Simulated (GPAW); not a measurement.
# Near-edge structure at the V K edge of V2Cd2O7 (C2/m), part 3 of 3

What does one-electron theory with a core hole give for the V K edge of V2Cd2O7 (C2/m)?

GPAW 26.7.0; X-ray absorption from dipole matrix elements to empty bands, plane-wave PAW LDA+U.

So far. Step 4 (Spectrum with FCH, V atom 3): The hole costs E(hole) − E(ground) = 5444.98 eV, and the lowest empty level of the hole cell on the spectrum's mesh lies at 3.21 eV, which puts the zero at 5448.18 eV. The tabulated edge of the element is 5465 eV. The functional and the charged cell's background leave an error in such absolute values: in the free atom LDA prices this hole 14.0 eV below PBE (computed apart), and PBE is itself good to a few eV.

## Step 6: Spectrum with HCH, V atom 3

The holes are 5.0 Å apart. The data set carries half a charge, which charge=0 leaves uncompensated but for the background. Half a hole is Slater's transition state, a compromise that weakens the attraction. After the field has converged, empty bands are computed with the density fixed and the dipole matrix elements are summed.

Changed against the first core-hole run: core hole from full to half.

The input, xas.py:

```python
import numpy as np
from ase import Atoms
from ase.parallel import parprint, paropen
from gpaw import GPAW, PW, FermiDirac, Mixer, MixerDif, setup_paths
from gpaw.test import gen
setup_paths.insert(0, '.')
gen('V', name='hch1s', xcname='LDA', corehole=(1, 0, 0.5), write_xml=True)
from gpaw.mpi import world
world.barrier()

atoms = Atoms('Cd2V2O7',
    cell=[[-1.13413649, 0, 4.87652725],
     [3.53157859, -4.53231285, 0],
     [3.53157859, 4.53231285, 0]],
    scaled_positions=[[0.5, 0.69416659, 0.30583341],
     [0.5, 0.30583341, 0.69416659],
     [0.09180961, 0.77302733, 0.77302733],
     [0.90819039, 0.22697267, 0.22697267],
     [0.2119937, 0.3959921, 0.3959921],
     [0.7880063, 0.6040079, 0.6040079],
     [0, 0, 0],
     [0.28002789, 0.60672567, 0.91790181],
     [0.71997211, 0.08209819, 0.39327433],
     [0.71997211, 0.39327433, 0.08209819],
     [0.28002789, 0.91790181, 0.60672567]],
    magmoms=[0.0, 0.0, 2.0, -2.0, 0.0, 0.0, 0.0, 0.0, 0.0, 0.0, 0.0],
    pbc=True)
atoms.calc = calc = GPAW(legacy_gpaw=True, mode=PW(500, force_complex_dtype=True), xc='LDA', setups={'V': ':d,3.3', 2: 'hch1s:d,3.3'},
    kpts={'size': (3, 3, 3), 'gamma': True}, occupations=FermiDirac(0.02),
    charge=0, mixer=MixerDif(0.05, 8, 50), maxiter=150,
    convergence={'density': 0.0001, 'eigenstates': 1e-6}, txt='scf.txt')
energy = atoms.get_potential_energy() + calc.get_reference_energy()
ef = calc.get_fermi_level()
out = dict(energy=energy, fermi=ef, forces=atoms.get_forces().tolist(), magmoms=atoms.get_magnetic_moments().tolist())
parprint(f'all-electron energy {energy:.4f} eV, Fermi level {ef:.4f} eV')
ev = np.array([[calc.get_eigenvalues(k, s) for k in range(len(calc.get_ibz_k_points()))] for s in range(calc.get_number_of_spins())])
out['homo'], out['lumo'], out['counts'] = ev[ev < ef].max(), ev[ev > ef].min(), sorted(set((ev < ef).sum((0, 2)).tolist()))
out['filled'] = (ev[:, 0] < ef).sum(1).tolist()

from ase.units import Ha
from gpaw.xas import dipole_matrix_elements
nb = int(calc.get_number_of_electrons() / 2) + 106
top, nb = nb, nb + 8 + nb // 12
nscf = calc.fixed_density(kpts={'size': (3, 3, 3), 'gamma': True}, nbands=nb,
    convergence={'bands': top, 'eigenstates': 5e-3}, maxiter=60, txt='nscf.txt')
cell = atoms.cell.array
ops = [cell.T @ U.T @ np.linalg.inv(cell.T) for U in nscf.wfs.kd.symmetry.op_scc]
filled = [46, 46]  # bands filled in the ground state, by spin
E = np.arange(-6, 34, 0.1)
fwhm = np.interp(E, [4, 25], [1.01, 3.5])
Y, X, zero, highest = 0, 0, 1e9, 1e9
for spin in range(nscf.get_number_of_spins()):
    wfs = nscf.wfs
    mine = wfs.bd.get_slice()  # this rank's bands
    A = dipole_matrix_elements(wfs.setups[2])
    eps = np.zeros((wfs.kd.nibzkpts, nb))
    d = np.zeros((3, A.shape[1], wfs.kd.nibzkpts, nb), complex)
    for kpt in wfs.kpt_u:
        if kpt.s == spin and 2 in kpt.P_ani:
            eps[kpt.k, mine] = kpt.eps_n * Ha
            d[:, :, kpt.k, mine] = (kpt.weight * wfs.nspins / 2) ** 0.5 * np.inner(A, kpt.P_ani[2])
    world.sum(eps)
    world.sum(d)
    T = np.einsum('amkn,bmkn->abkn', d, d.conj()).real
    T = sum(np.einsum('ai,ijkn,bj->abkn', R, T, R) for R in ops) / len(ops)
    empty = np.ones_like(eps, bool) & (np.arange(nb) >= filled[spin])
    zero, highest = min(zero, eps[empty].min()), min(highest, eps[:, top - 1].min())
    lines = [(eps, T, empty)] if spin == 0 else lines + [(eps, T, empty)]
for eps, T, empty in lines:
    f = np.einsum('aakn->akn', T).reshape(3, -1)
    x = eps.ravel() - zero
    w = np.interp(x, E, fwhm) / 2.35482
    g = np.exp(-0.5 * ((E[:, None] - x) / w) ** 2) / (w * (2 * np.pi) ** 0.5)
    Y = Y + (f * empty.ravel()) @ g.T
    X = X + (f * ~empty.ravel()) @ g.T
out.update(E=E.round(2).tolist(), xas=Y.tolist(), xes=X.tolist(), zero=zero, valid=highest - zero, nk=len(eps), nb=nb)
for i in range(0, len(E), 10):
    parprint(f'{E[i]:7.2f}', *(f'{v:10.3e}' for v in Y[:, i]))
import json
with paropen('out.json', 'w') as f:
    json.dump(out, f)
```

The run is started by

```bash
> OMP_NUM_THREADS=1 mpirun -n 4 gpaw python xas.py
```

Numbers of over 12 decimals in the logs are rounded to 6 here.

Output:

```text
Input parameters:
  convergence: {density: 0.0001,
                eigenstates: 1e-06}
  kpts: {gamma: True,
         size: (3, 3, 3)}
  maxiter: 150
  mixer: {backend: pulay,
          beta: 0.05,
          method: difference,
          nmaxold: 8,
          weight: 50}
  mode: {ecut: 500.0,
         force_complex_dtype: True,
         name: pw}
  occupations: {fixmagmom: False,
                name: fermi-dirac,
[...]
3s:      -2.900069    -2.900421
3p:      -1.943779    -1.944630
3d:      -0.435083    -0.435684
*f:                    0.024265
-------------------------------
all-electron energy -367180.0159 eV, Fermi level 2.5066 eV
  -6.00  3.680e-51  4.964e-51  3.871e-51
  -5.00  3.761e-38  5.681e-38  3.914e-38
  -4.00  1.705e-27  2.896e-27  1.757e-27
  -3.00  3.494e-19  6.666e-19  3.585e-19
[...]
32.00  8.760e-07  7.948e-07  1.038e-06
  33.00  8.489e-07  9.110e-07  1.051e-06
[key lines of the parts left out:]
Converged after 23 iterations.
Dipole moment: (0.041487, 0.000000, 0.034285) |e|*Ang
Free energy:    -85.568713
Fermi level: 2.50658
```

It took 80 s on 4 MPI ranks of Intel Xeon Platinum 8488C (Sapphire Rapids), shared host; peak memory 0.39 GiB; 5.3 min of CPU time.

```tsv
E (eV)	first run	this run
-2.0	0.00	0.00
-1.0	0.00	0.00
0.0	0.17	0.23
1.0	1.74	1.48
2.0	1.89	2.02
3.0	0.48	1.33
4.0	0.78	0.47
5.0	0.20	0.12
6.0	0.08	0.11
7.0	0.12	0.18
8.0	0.21	0.20
9.0	0.23	0.23
10.0	0.30	0.36
11.0	0.55	0.66
12.0	1.00	1.03
13.0	1.37	1.33
14.0	1.65	1.62
15.0	1.81	1.59
16.0	1.63	1.37
17.0	1.45	1.38
18.0	1.54	1.60
19.0	1.78	1.82
20.0	1.98	1.96
21.0	2.08	2.01
22.0	2.09	1.98
23.0	2.03	1.92
24.0	1.96	1.88
25.0	1.93	1.88
26.0	1.94	1.89
27.0	1.95	1.92
28.0	1.97	1.95
29.0	1.98	1.93
30.0	1.95	1.86
31.0	1.86	1.77
32.0	1.79	1.74
```

The scaled spectrum changes by 13 % r.m.s. The highest intensity below 24 eV goes from 1.5 eV (3.02) to 1.6 eV (2.38).

## Step 7: What came out

```yaml
absorber_and_edge: V K, atom 3 of the ground-state input (counted from 1)
surroundings: 3 O at 1.71 Å and 1 O at 1.76 Å (tetrahedral, site symmetry m)
highest_intensity_below_24_ev: 1.5 eV above the zero, height 3.02
photon_energy_of_the_zero_spin_polarised_hole_raw: 5448.2 eV (LDA puts this hole about 14 eV below PBE, itself good to a few eV)
```

The V K edge of atom 3, with 3 O at 1.71 Å and 1 O at 1.76 Å (tetrahedral, site symmetry m), has its highest intensity of the first 24 eV at 1.5 eV above the zero, near 5450 eV in photon energy (LDA puts this hole about 14 eV below PBE, itself good to a few eV), 3.0 times the mean level of the first 20 eV (Gaussian full width 1.01 eV up to 4 eV, rising linearly to 3.5 eV at 25 eV). Changing the core hole to XCH alters the shape by 40 % r.m.s., so the choice matters here. Changing the core hole from full to half alters the shape by 13 % r.m.s., a modest effect on the whole. At the V K edge of atom 3 polarisation matters most near 1.7 eV, where the curves differ by 2.8 on this scale. The hole lies in one spin channel, while the script sums the empty states of both and takes the lower zero; where the two channels are split, this blurs and shifts the curve. Quadrupole 1s→3d transitions, which feed the pre-edge, are not in the dipole spectrum. The starting moments shrank to 0.00 μB or less, so this is hardly a magnetic state. The holes are only 5.0 Å apart, so the shape is probably not converged with cell size; no larger cell was run here. The mesh is coarse (0.43 Å⁻¹ between points), so small maxima may be mesh ripples. Lifetime broadening is put in by hand, and intensities beyond about 20 eV depend on it and on the partial waves. The structure is a computed Materials Project entry and may be a hypothetical form.

[Banner, clock and machine lines of the logs are left out without a mark of their own.]

[Logs are printed without paths, hosts, clocks, repeated set-up lines and the standing remarks that a program may print on its own settings, such as how far it seeks lower states.]

[Hosts, paths, dates, database ids (printed as entryN), source tags and the programs' standing remarks are cut or masked in the printed files.]

[Lists of maxima count a maximum above −3 eV only where it reaches 4 % of the highest in the window and stands out from its surroundings by 2 % of it (1.5 % where it reaches 55 %); shoulders and weaker maxima are passed over, and of the rest the first, up to two pre-edge ones and the few strongest are named.]
